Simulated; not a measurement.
# Angle-resolved view of the (111) face of rock-salt YSe (12-atom slab)

Wanted: the bands by layer, the work function or ionisation potential, and valence spectra of the (111) face of rock-salt YSe (12-atom slab).

Program: an electronic-structure code. Level of theory: DFT, LDA, plane-wave PAW, default files, scalar-relativistic. Results are calculated unless marked as measured.

## (1) Starting point

The cell holds 12 atoms: 6 Se and 6 Y. Its edges and angles: a = 4.033 Å, b = 4.033 Å, c = 32.109 Å, α = 90.0°, β = 90.0°, γ = 60.0°. It derives from YSe. How the cell was made: stoichiometric; faces unlike. Regions: L1, 1 atom (1 Se); L2, 1 atom (1 Y); L3, 1 atom (1 Se); mid, 2 atoms (1 Y and 1 Se); rest, 7 atoms (4 Y and 3 Se). Vacuum lies along c.

## (2) Bands by layer

This is the main run. States are solved along the surface zone's path and weighed by where they lie along the normal, since photoemission sees the top layers.

Contents of input.yaml:

```yaml
crystal:
  lattice:
    - [4.0326299731, 0.0, 0.0]
    - [2.0163149866, 3.4923600008, 0.0]
    - [0.0, 0.0, 32.1094572185]
  atoms:
    - { symbol: Se, position: [0.0, 0.0, 0.7726280576] }
    - { symbol: "Y", position: [0.6666666667, 0.6666666667, 0.7296265486] }
    - { symbol: Se, position: [0.3333333333, 0.3333333333, 0.6735812284] }
    - { symbol: "Y", position: [0.0, 0.0, 0.6214246039] }
    - { symbol: Se, position: [0.6666666667, 0.6666666667, 0.5726601546] }
    - { symbol: "Y", position: [0.3333333333, 0.3333333333, 0.5232520417] }
    - { symbol: Se, position: [0.0, 0.0, 0.4726528446] }
    - { symbol: "Y", position: [0.6666666667, 0.6666666667, 0.423092084] }
    - { symbol: Se, position: [0.3333333333, 0.3333333333, 0.37182014] }
    - { symbol: "Y", position: [0.0, 0.0, 0.320548196] }
    - { symbol: Se, position: [0.6666666667, 0.6666666667, 0.269276252] }
    - { symbol: "Y", position: [0.3333333333, 0.3333333333, 0.218004308] }
kpoints:
  mp_grid: { grid: [6, 6, 1] }
scf:
  occupations: { method: fermi_dirac, width: 0.02 }
  n_extra_bands: 16
hamiltonian:
  xc: lda
  pseudopotentials: { kind: paw }
output:
  forces: true
  write_potential: true
  volumetric_format: []
  dos:
    projected: true
    de: 0.05
    e_range: [-30, 12]
    method: { smearing: { sigma: 0.12, scheme: gaussian } }
  eigenstates:
    kpoints:
      - [-0.33333333, 0.33333333, 0.0]
      - [-0.375, 0.3125, 0.0]
      - [-0.41666667, 0.29166667, 0.0]
      - [-0.45833333, 0.27083333, 0.0]
      - [0.5, 0.25, 0.0]
      - [0.45833333, 0.22916667, 0.0]
      # [... 30 more points ...]
      - [-0.375, 0.25, 0.0]
      - [-0.35416667, 0.29166667, 0.0]
    e_range: [-8.0, 6.0]
    unfold:
      supercell_matrix: [[1, 0, 0], [0, 1, 0], [0, 0, 1]]
      layers:
        axis: 3
        edges: [0.09343, 0.294912, 0.424291, 0.566341, 0.701603, 0.897201]
efield:
  axis: 3
  dipole_correction: true
```

On the command line:

```
> dft run input.yaml --threads 8 --pin off --max-ram 20480MiB --backend cpu --events-out ev --progress --plain --runs-dir out
```

Numbers of over 12 decimals in the logs are rounded to 6 here.

What it wrote:

```text
scf.n_extra_bands = 16 over 81 filled bands (N_el = 162.0): the run solves 97 bands
Engine: dft, aarch64-unknown-linux-gnu
Pseudopotentials: kind: paw
Pseudopotential: Se, paw, valence charge 16, recommended cutoff 420 eV (normal), Se.paw
Pseudopotential: Y, paw, valence charge 11, recommended cutoff 420 eV (normal), Y.paw
Functional definition: SPW92
  exchange = slater_x
  correlation = pw_c
Crystal: 12 atoms, lattice volume = 452.210 Å³
Basis set: ecut = 420 eV, 8891 PW (Γ)
Bands: 97, of which v1, the nominal top of the filled ones, is band 81 counted from 1 (80 counted from 0)
Symmetry: 6 space group operations
Space group: P3m1 (ITA 156), of the structure as read, at distance tolerance 7.7e-5 Å
k-points: 7 of 36 (time reversal used)
Non-local potential: Se, projectors of the file, l = 0: 2, l = 1: 2, l = 2: 3, l = 3: 1
Non-local potential: Y, projectors of the file, l = 0: 3, l = 1: 2, l = 2: 2, l = 3: 1
PAW form: soft (Blöchl's): semilocal exchange-correlation on the pseudo side does not see the compensation charge
PAW frozen core: Se, regenerated for the run's functional, and the local potential with it (the file was generated under x = pbe(κ = 0.804, μ = 0.219515), c = pbe(β = 0.066725))
PAW frozen core: Y, regenerated for the run's functional, and the local potential with it (the file was generated under x = pbe(κ = 0.804, μ = 0.219515), c = pbe(β = 0.066725))
PAW one-centre angular grid: Se, 590 points (default); XC on 64 Gauss nodes
PAW one-centre angular grid: Y, 590 points (default); XC on 64 Gauss nodes
Initial density: superposition of atomic densities (neutral atoms: chi_scale 0, normalization atom), corrected by the library's trained network
Initial wavefunctions: pseudopotential atomic-orbital guess
Functional: x = slater, c = lda
SCF iter   1: F=—  HF=-54793.630518 eV  |F-HF|=—  |Δ(HF+E_count)|=         —  Δρ=4.65e-3  dr2=1.13e0  ethr=1.77e-3  p=-0.136 e·Å  D=-5.43e-2 V/Å  ΔV_dip=1.74 eV  dr2_dipole=3.48e-1  V_vac-E_F(+/−)=5.75/4.01 eV  ⟨swp⟩=8.0  Hψ=2568  notcnv=0  defer=14
efield: sawtooth ramp at fractional position 0.9453 (placed from the atoms, in the widest stretch of the axis that holds none; the zero of the levels goes with the place), width 0.1000; the density the first Hamiltonian is built on has a dipole p = -0.136 e·Å; the dipole correction subtracts the counter field D = -5.43e-2 V/Å, which shifts the + side's vacuum level by +1.74 eV against the − side's; the planar-averaged density in the ramp window peaks in size at 2.0e-4 e/Å³
preconditioner: auto → LDOS  [insulator: Δε(μ)=0.085 eV  Ē_g=7.829 eV  σ=0.020 eV  W_gap=0.76  n_scr=112 (ndim 8)  ℏωp=12.8 eV  f_vac=0.346  D(μ)=5.37/eV (n_scr^D=14)  ε∞_Penn≈3.7  β→1.0]
SCF iter   2: F=—  HF=-54793.839377 eV  |F-HF|=—  |Δ(HF+E_count)|=   2.09e-1  Δρ=5.90e-3  dr2=9.78e0  ethr=6.98e-4  p=-0.044 e·Å  D=-1.78e-2 V/Å  ΔV_dip=0.57 eV  dr2_dipole=8.11e0  V_vac-E_F(+/−)=4.44/3.87 eV  ⟨swp⟩=3.4  Hψ=995  notcnv=0  defer=45  recentre
SCF iter   3: F=—  HF=-54793.589145 eV  |F-HF|=—  |Δ(HF+E_count)|=   2.50e-1  Δρ=2.83e-3  dr2=5.13e-1  ethr=6.98e-4  p=-0.129 e·Å  D=-5.15e-2 V/Å  ΔV_dip=1.65 eV  dr2_dipole=1.67e-1  V_vac-E_F(+/−)=5.59/3.94 eV  ⟨swp⟩=3.3  Hψ=921  notcnv=0  defer=49
SCF iter   4: F=—  HF=-54793.562977 eV  |F-HF|=—  |Δ(HF+E_count)|=   2.62e-2  Δρ=7.26e-4  dr2=2.41e-2  ethr=3.17e-4  p=-0.110 e·Å  D=-4.41e-2 V/Å  ΔV_dip=1.41 eV  dr2_dipole=8.47e-3  V_vac-E_F(+/−)=5.21/3.80 eV  ⟨swp⟩=2.3  Hψ=816  notcnv=0  defer=49
SCF iter   5: F=—  HF=-54793.561196 eV  |F-HF|=—  |Δ(HF+E_count)|=   1.78e-3  Δρ=3.22e-4  dr2=5.00e-3  ethr=1.48e-5  p=-0.115 e·Å  D=-4.61e-2 V/Å  ΔV_dip=1.48 eV  dr2_dipole=2.56e-3  V_vac-E_F(+/−)=5.27/3.79 eV  ⟨swp⟩=2.1  Hψ=835  notcnv=0  defer=52
SCF iter   6: F=—  HF=-54793.561043 eV  |F-HF|=—  |Δ(HF+E_count)|=   1.53e-4  Δρ=1.75e-4  dr2=1.62e-3  ethr=3.09e-6  p=-0.114 e·Å  D=-4.55e-2 V/Å  ΔV_dip=1.46 eV  dr2_dipole=2.44e-3  V_vac-E_F(+/−)=5.24/3.78 eV  ⟨swp⟩=2.0  Hψ=775  notcnv=0  defer=52
SCF iter   7: F=—  HF=-54793.560956 eV  |F-HF|=—  |Δ(HF+E_count)|=   8.64e-5  Δρ=9.86e-5  dr2=5.81e-4  ethr=1.00e-6  p=-0.117 e·Å  D=-4.67e-2 V/Å  ΔV_dip=1.50 eV  dr2_dipole=5.45e-4  V_vac-E_F(+/−)=5.28/3.78 eV  ⟨swp⟩=2.6  Hψ=793  notcnv=0  defer=52
SCF iter   8: F=—  HF=-54793.560950 eV  |F-HF|=—  |Δ(HF+E_count)|=   5.84e-6  Δρ=6.33e-5  dr2=2.30e-4  ethr=3.58e-7  p=-0.117 e·Å  D=-4.66e-2 V/Å  ΔV_dip=1.50 eV  dr2_dipole=3.07e-4  V_vac-E_F(+/−)=5.27/3.77 eV  ⟨swp⟩=2.0  Hψ=710  notcnv=0  defer=52
SCF iter   9: F=—  HF=-54793.560948 eV  |F-HF|=—  |Δ(HF+E_count)|=   2.50e-6  Δρ=3.22e-5  dr2=5.70e-5  ethr=1.42e-7  p=-0.117 e·Å  D=-4.70e-2 V/Å  ΔV_dip=1.51 eV  dr2_dipole=3.87e-5  V_vac-E_F(+/−)=5.28/3.77 eV  ⟨swp⟩=2.0  Hψ=679  notcnv=0  defer=52
SCF iter  10: F=—  HF=-54793.561263 eV  |F-HF|=—  |Δ(HF+E_count)|=   3.15e-4  Δρ=1.18e-5  dr2=4.43e-6  ethr=3.52e-8  p=-0.117 e·Å  D=-4.70e-2 V/Å  ΔV_dip=1.51 eV  dr2_dipole=1.64e-8  V_vac-E_F(+/−)=5.28/3.77 eV  ⟨swp⟩=2.0  Hψ=726  notcnv=0  defer=52
SCF iter  11: F=—  HF=-54793.561263 eV  |F-HF|=—  |Δ(HF+E_count)|=   8.20e-9  Δρ=4.64e-6  dr2=6.54e-7  ethr=2.73e-9  p=-0.117 e·Å  D=-4.70e-2 V/Å  ΔV_dip=1.51 eV  dr2_dipole=2.08e-7  V_vac-E_F(+/−)=5.28/3.77 eV  ⟨swp⟩=2.0  Hψ=782  notcnv=0  defer=52
SCF iter  12: F=—  HF=-54793.561263 eV  |F-HF|=—  |Δ(HF+E_count)|=   1.04e-8  Δρ=2.06e-6  dr2=1.13e-7  ethr=4.03e-10  p=-0.117 e·Å  D=-4.70e-2 V/Å  ΔV_dip=1.51 eV  dr2_dipole=9.74e-9  V_vac-E_F(+/−)=5.28/3.77 eV  ⟨swp⟩=2.0  Hψ=789  notcnv=0  defer=52
SCF iter  13: F=-54793.561263 eV  HF=-54793.561263 eV  |F-HF|=1.08e-8  |Δ(HF+E_count)|=   3.68e-9  Δρ=9.90e-7  dr2=1.79e-8  ethr=6.17e-11  p=-0.117 e·Å  D=-4.69e-2 V/Å  ΔV_dip=1.51 eV  dr2_dipole=2.58e-11  V_vac-E_F(+/−)=5.28/3.77 eV  ⟨swp⟩=19.9  Hψ=4908  notcnv=0
WARN: efield: at this solve's end the planar-averaged density reaches 9.33e-5 e/Å³ inside the ramp window [0.9142, 0.0765] (bound 1e-5 e/Å³); the window's nearer edge stands 4.54 Å from this solve's nearest atom along the axis. Its work functions, free energy, forces, stress, dipole, levels and responses can be off, and this figure does not tell by how much. A short vacuum, a low `basis.ecutwfc` or `basis.ecutrho_ratio` and negative occupations (`scf.occupations.method`) can put density there. See the manual's quickstart, § The vacuum guard
SCF 1 converged in 13 iterations: F = -54793.561263 eV  dr2 = 1.79e-8
  greatest PAW one-centre occupation: 1.000 electrons in one spin orbital (limit 2), on the Se atom at site 4 (counted from 0), in its partial waves of l = 2
NSCF: frozen V_eff on 38 k-points
efield: sawtooth ramp at fractional position 0.9453 (kept from the solve that this one continues, or follows in the run), width 0.1000; the density the first Hamiltonian is built on has a dipole p = -0.117 e·Å; the dipole correction subtracts the counter field D = -4.69e-2 V/Å, which shifts the + side's vacuum level by +1.51 eV against the − side's; the planar-averaged density in the ramp window peaks in size at 9.3e-5 e/Å³
WARN: The output density's exchange-correlation potential varies sharply where the density is thin. Do not read a vacuum level from v_tot or v_xc, or from such a field of the output density. On a cell that repeats whose density bears no net charge and no dipole along the vacuum's axis use v_es (v_loc + v_h of the components); under efield.dipole_correction with no amplitude use v_es + v_field, which holds any externa [...]
SCF converged after 13 iterations
Free energy (F): -54793.561263 eV
Harris-Foulkes:  -54793.561263 eV  (|F-HF|=1.08e-8)
Internal energy: -54793.551785 eV  (E = F + TS)
E sigma→0 (E₀):  -54793.556524 eV
Entropy (-TS):   -0.009478 eV (-0.790 meV/atom)
Fermi energy:    6.041723 eV
Dipole field:    D = -0.046943 V/Å  (p = -0.117314 e·Å, saw-weighted, corrected)
Work function:   Φ+ = 5.2815 eV   Φ− = 3.7732 eV
Levels:          The Fermi level and band energies are counted from a zero that moves with the ramp; work functions are not
Vacuum region:   at the solve's end the planar-averaged density reaches 9.33e-5 e/Å³ inside the ramp window [0.9142, 0.0765] (bound 1e-5 e/Å³)
--- Per-component energies (eV) ---
  E_band       = -3658.651940
  E_kinetic    = 2569.792292
  E_local      = -157821.332786  (includes V_loc(G=0)·N_el)
  E_nonlocal   = -3215.514856
  E_hartree    = 77830.369720
  E_xc         = -1665.064549
  E_vxc        = -1799.698433  (∫ρ·V_xc dr)
  E_paw        = -27306.242424  (= ΣΔE_a)
  E_vpaw       = 945.711892  (= ΣTr[D̂ρ^β])
  E_aug_tail   = -0.003533  (compensation charges beyond the density's cutoff)
  E_efield     = 0.002754  (sawtooth field / dipole correction)
  E_vefield    = 1.627536  (∫n·V_field dr)
  E_ewald      = 54799.159909
  E_core_change = 15.281688  (= ΣΔE_core)
  E_smearing   = -0.009478  (= −TS)
  E_closure    = 0.000000  (closes the sum)
  Σ components = -54793.561263   (vs F -54793.561263, Δ=0.00e0)
--- Forces (eV/Å), atoms counted from 1 ---
  atom   1  Se    -0.00000000     0.00000000     0.00628780
  atom   2  Y      0.00000000     0.00000000     0.00890860
  atom   3  Se    -0.00000000    -0.00000000    -0.01112639
  atom   4  Y      0.00000000    -0.00000000     0.00372502
  atom   5  Se    -0.00000000     0.00000000    -0.00497511
  atom   6  Y      0.00000000     0.00000000    -0.00803896
  atom   7  Se     0.00000000     0.00000000     0.00356265
  atom   8  Y     -0.00000000     0.00000000    -0.03306553
  atom   9  Se     0.00000000     0.00000000     0.04945687
  atom  10  Y      0.00000000    -0.00000000    -0.47275967
  atom  11  Se     0.00000000    -0.00000000    -0.10604163
  atom  12  Y      0.00000000     0.00000000     0.56390410
  max |Σ_I F_I| component: 1.62e-4 eV/Å
--- Band table (eV; the first three rows and the last of 7) ---
  k-point 0: bands = [... 77 lower, 4.0070, 5.0385, 5.8140, 5.8140, 5.9119, 6.0549, 6.2564, 6.2564, ... 12 higher]
  k-point 1: bands = [... 77 lower, 3.8651, 5.0111, 5.2658, 5.7023, 6.1963, 6.2719, 6.4238, 6.6204, ... 12 higher]
  k-point 2: bands = [... 77 lower, 3.7855, 4.3488, 4.9884, 5.6832, 5.8318, 6.5528, 6.8842, 7.3208, ... 12 higher]
  k-point 6: bands = [... 77 lower, 3.7512, 6.0119, 6.2084, 6.4341, 6.4771, 6.5686, 6.9186, 7.1125, ... 12 higher]
```

Wall time 34 s (8 threads of Arm Neoverse V2, shared host); peak memory 2.7 GiB.

Reading the cycles: dr2 is the Hartree energy of the density residual (eV), the measure of convergence; HF is the Harris–Foulkes estimate of the energy, which meets the free energy F at convergence.

Numbers from this step:

* free energy: -54793.5613 eV
* energy at zero smearing: -54793.5565 eV
* smearing term TS: 0.009478 eV
* Fermi energy: 6.042 eV
* symmetry operations: 6
* zero of energy: Fermi level
* share of occupied states in no projected shell: 0.0051 of the occupied states in the window
* DOS at the Fermi level: 5.169 states/eV/cell
* work function, upper face: 5.281 eV
* work function, lower face: 3.773 eV

A(k,E), total over k along the path and E. Zero: Fermi level.

Values in eV⁻¹, 12 rows by 16 columns, each cell a mean:
```
 4.8  3.6  3.6  4.6  7.8  8.9  8.8  8.8  8.8  7.6  5.6  2.7  2.3  2.9  5.1  5.0
 4.9  3.5  3.0  3.5  4.4  6.4  7.3  7.7  6.2  3.3  1.7  2.1  2.6  2.5  2.8  4.9
 1.1  2.9  4.2  3.7  3.3  3.2  3.5  3.0  2.5  2.4  2.5  1.6  1.4  1.2  1.6  1.1
 0.1  0.1  0.3  0.9  1.3  1.2  1.2  1.2  1.5  1.9  1.6  1.4  1.4  1.5  0.9  0.1
 1.3  1.0  0.9  1.6  2.3  2.4  3.1  2.7  2.5  2.0  2.3  2.5  2.5  2.0  1.2  1.4
 1.6  1.7  1.8  1.5  1.4  1.4  1.4  1.4  1.4  1.6  1.5  1.6  1.6  1.6  1.5  1.6
 1.2  1.3  1.4  1.6  3.4  4.9  6.4  5.6  4.2  3.3  2.4  2.0  2.0  1.6  1.2  1.2
 3.6  4.6  6.4  7.7  6.5  6.0  5.9  5.9  6.2  5.8  7.3  6.3  6.3  6.7  3.8  3.4
10.0  9.0  6.9  5.8  5.6  4.2  4.0  4.2  4.4  5.9  5.7  5.9  6.0  7.1  9.5 10.2
 5.5  4.6  4.6  4.6  2.8  2.1  1.4  1.6  2.4  3.6  4.2  3.4  3.5  3.3  3.9  5.4
 0.5  1.0  0.7  0.4  1.1  1.5  1.7  1.6  1.5  1.1  1.3  2.1  2.3  2.5  1.8  0.6
 0.1  0.1  0.1  0.1  0.1  0.1  0.1  0.1  0.1  0.1  0.1  0.1  0.2  0.2  0.1  0.1
```
Columns: k along the path (Å⁻¹) from 0 to 2.46; rows upwards: E (eV) from -7.7 to 1.40.

A(k,E), top over k along the path and E. Zero: Fermi level.

Ten even steps from '_' (0.00 eV⁻¹) to '@' (3.66 eV⁻¹), each cell a mean:
```
__......::::::..::::::------::::::......________......::..__
______________............................__________..______
______________________________________............__________
____________________________________________________________
____________________________________________________________
____________________________________________________________
____________________________________________________________
____________________________________________________________
====--....::==++##%%%%@@@@@@%%%%%%**================----====
--==##%%@@%%##==::..----------::..--++++****######%%####==--
++--..______..--==--..________::====--..______________..--++
======++++++--::____............__..::--==----======--======
______________..........::::..........______________________
________........__....______....____....__..__......________
..::::....______..____......____....____......::::::::::....
____________....____________________..______________________
____________________________________________________________
____________________________________________________________
____________________________________________________________
____________________________________________________________
____________________________________________________________
____________________________________________________________
```
Columns: k along the path (Å⁻¹) from 0 to 2.46; rows upwards: E (eV) from -7.7 to 1.40.

A(k,E), middle over k along the path and E. Zero: Fermi level.

Ten even steps from '0' (0.01 eV⁻¹) to '9' (3.70 eV⁻¹), each cell a mean:
```
122222455655654564462110113521
221111135555556544421000001352
721111112443334454211111000117
133321112246776421100000000011
001234444453332100001111000100
000001110000000121100000000100
000000000000000002100111001000
000000000000000000011100110000
000000000000000000000111100000
000000000000000000000000000000
000000000000000000000000000000
000000000134443200000000000000
000000024432322333321110000000
000123554333333333444444421000
666667544323223233445433465467
888764455566766656555677789988
123211111111111111112233333321
743235631100000012453222112247
133342223100000133332100001331
000000000222222210001222232000
000000000000000000000000000000
000000000000000000000000000000
```
Columns: k along the path (Å⁻¹) from 0 to 2.46; rows upwards: E (eV) from -7.7 to 1.40.

A(k,E), bottom over k along the path and E. Zero: Fermi level.

Values in eV⁻¹, 12 rows by 16 columns, each cell a mean:
```
0.85 1.05 1.04 0.94 1.70 1.90 1.93 1.91 1.81 2.00 1.36 1.06 1.09 1.10 1.05 0.85
1.73 1.17 0.97 1.15 1.25 1.49 1.56 1.70 1.41 0.64 0.42 1.03 1.51 1.54 1.58 1.75
0.68 1.18 1.45 1.10 0.74 0.49 0.40 0.41 0.69 1.22 1.38 0.66 0.41 0.37 0.59 0.56
0.03 0.04 0.12 0.49 0.78 0.75 0.79 0.78 0.75 0.52 0.40 0.37 0.37 0.38 0.17 0.03
0.01 0.02 0.02 0.02 0.03 0.03 0.04 0.04 0.03 0.03 0.12 0.17 0.17 0.11 0.02 0.01
0.01 0.02 0.02 0.02 0.03 0.04 0.08 0.06 0.04 0.03 0.02 0.03 0.03 0.02 0.02 0.01
0.03 0.03 0.04 0.09 0.47 0.81 1.13 0.97 0.70 0.46 0.18 0.11 0.09 0.05 0.03 0.03
0.79 0.77 1.22 1.50 1.31 1.39 1.35 1.38 1.33 1.15 1.44 1.35 1.40 1.45 0.71 0.75
1.76 1.63 1.16 1.20 1.09 0.48 0.35 0.42 0.69 1.15 1.04 0.81 0.70 0.87 1.53 1.74
0.67 0.75 0.61 0.44 0.36 0.37 0.27 0.31 0.38 0.38 0.55 0.65 0.70 0.67 0.74 0.68
0.04 0.05 0.04 0.03 0.06 0.11 0.17 0.14 0.09 0.05 0.08 0.22 0.27 0.26 0.13 0.04
0.01 0.01 0.01 0.01 0.01 0.01 0.01 0.01 0.01 0.01 0.01 0.01 0.02 0.02 0.01 0.01
```
Columns: k along the path (Å⁻¹) from 0 to 2.46; rows upwards: E (eV) from -7.7 to 1.40.

Peaks of A(k,E) at the labelled points: for each region the eleven nearest the zero at most, each over 6 % of that point's highest, and the highest may be left out; weight and spread sum the levels within three half widths or 0.3 eV, so near peaks share levels. Peaks of the spectral function, the first 40 of 93 rows:

```csv
point,weight on,E (eV),A (1/eV),weight near the peak,rms spread of levels (eV)
K,total,-0.02,6.877,2,0.098
K,total,0.16,7.395,4,0.187
K,total,0.42,12.37,4,0.133
K,total,0.52,9.216,3,0.056
K,total,0.88,7.397,3,0.124
K,total,1.08,8.278,3,0.124
K,total,1.18,8.042,2,0.052
K,top,-3.46,6.09,0.976,0
K,top,-2.78,5.886,0.935,0
K,top,-2.3,5.91,0.949,0
K,top,0.88,0.694,0.209,0.136
K,top,1.08,0.41,0.209,0.136
K,top,1.18,0.569,0.109,0.05
K,middle,0.18,0.795,1.024,0.076
K,middle,0.42,5.593,1.487,0.083
K,middle,0.52,4.139,1.414,0.057
K,middle,0.88,1.216,0.415,0.13
K,middle,1.08,1.038,0.415,0.13
K,middle,1.18,1.206,0.259,0.052
K,bottom,-0.02,6.016,1.609,0.097
K,bottom,0.16,4.718,1.718,0.129
K,bottom,0.42,1.064,0.974,0.149
K,bottom,0.52,1.469,0.292,0.056
K,bottom,0.88,1.22,0.431,0.125
K,bottom,1.08,1.207,0.431,0.125
K,bottom,1.18,1.128,0.269,0.052
Γ,total,-2.04,12.8,2,0
Γ,total,-1,6.566,1,0
Γ,total,-0.22,14.64,4,0.099
Γ,total,-0.14,10.41,4,0.099
Γ,total,0.02,8.76,7,0.195
Γ,total,0.22,19.58,4,0.09
Γ,total,0.72,17.15,5,0.072
Γ,total,0.8,16.46,5,0.072
Γ,total,1.12,8.294,4,0.094
Γ,total,1.34,18.54,6,0.128
Γ,top,-3.64,2.777,0.453,0.011
Γ,top,-3.26,1.142,0.169,0
Γ,top,-2.46,4.03,0.627,0
Γ,top,-2.04,9.636,1.521,0
```

(Part 1 of 4 ends here.)

[Logs are printed without paths, hosts, clocks, repeated set-up lines and the standing remarks that a program may print on its own settings, such as how far it seeks lower states.]

[Hosts, paths, dates, database ids (printed as entryN), source tags and the programs' standing remarks are cut or masked in the printed files.]

[Maps of the electrostatic potential energy from the program leave out the sawtooth potential of an applied field or a dipole correction, so their vacuum need not be flat; work functions include it.]
